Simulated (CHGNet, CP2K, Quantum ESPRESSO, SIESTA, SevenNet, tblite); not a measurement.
# Pressure against volume in Pnnm (COD entry) AlH3, size series (96 atoms), tblite GFN1-xTB

The cell holds 96 atoms: 24 Al and 72 H. Its edges and angles: a = 10.761 Å, b = 7.356 Å, c = 11.550 Å, α = 90.0°, β = 90.0°, γ = 90.0°. It derives from AlH3 (Pnnm (measured, COD)), repeated 2×1×2. Pnnm (COD entry) AlH3 (cell 5.381, 7.356, 5.775, 90, 90, 90), 2 x 1 x 2 conventional cells; ideal positions. Then the atoms were relaxed with SevenNet 0 in the fixed cell.

Calculated with tblite 0.8.0: tblite GFN1-xTB, tight binding with its own dispersion term; k-points Γ. The unchanged cell has V0 = 9.5234 Å³ an atom and P0 = 11.443 GPa. It is scaled evenly, with fractional positions held.

| volume (Å³/atom) | pressure (GPa) |
| --- | --- |
| 8.9520 | 16.53 |
| 9.2377 | 13.83 |
| 9.8091 | 9.334 |
| 10.095 | ? |

**Question.** Fit a second-order expansion in ln V to the rows given and extrapolate to the withheld row.

Worked fit:

To second order in u = ln(V/V0), P = P0 − B u + ½ B B′ u², with B the bulk modulus at V0 and B′ its pressure derivative. So v = (P − P0)/u is a line in u, with intercept −B and slope ½ B B′.

```
         u   v (GPa)
-0.0618754  -82.2475
-0.0304592  -78.2916
 0.0295588  -71.3527
```

With n = 3: mean u = -0.0209253, mean v = -77.2973, Σ(u − ū)² = 0.0043165, Σ(u − ū)(v − v̄) = 0.51230. Slope b = 0.51230 / 0.0043165 = 118.69; intercept a = v̄ − b ū = -74.814.

So B = 74.8 GPa and B′ = 2b/B = 3.2. At the withheld volume u = 0.05827, v = a + b u = -67.90 GPa, and P = P0 + u v.

Prediction at 10.095: 7.487 GPa. The run gave 7.462 GPa, so the fit is high by 0.024 GPa (0.33 % of the value).

B′ = 3.2 rests on three points. Among the rows given, the largest miss of the fit is at 8.9520, by 0.0056 GPa (0.061 % of the range of the table).

Limits: Static cells at zero temperature, with the cell shape held.

Wall times in the study that this comes from, which may hold more runs than are used here (AlH3, 96 atoms), on shared hosts:

| program | run | level | k-mesh | hardware | runs | wall time |
| --- | --- | --- | --- | --- | --- | --- |
| tblite | single point | GFN1-xTB | 1×1×1 | 1 thread of Arm Neoverse V1 | 5 | 4.8 to 5.2 s each |

[Logs are printed without paths, hosts, clocks, repeated set-up lines and the standing remarks that a program may print on its own settings, such as how far it seeks lower states.]

[Hosts, paths, dates, database ids (printed as entryN), source tags and the programs' standing remarks are cut or masked in the printed files.]

[This study's Quantum ESPRESSO runs used version 7.5.]
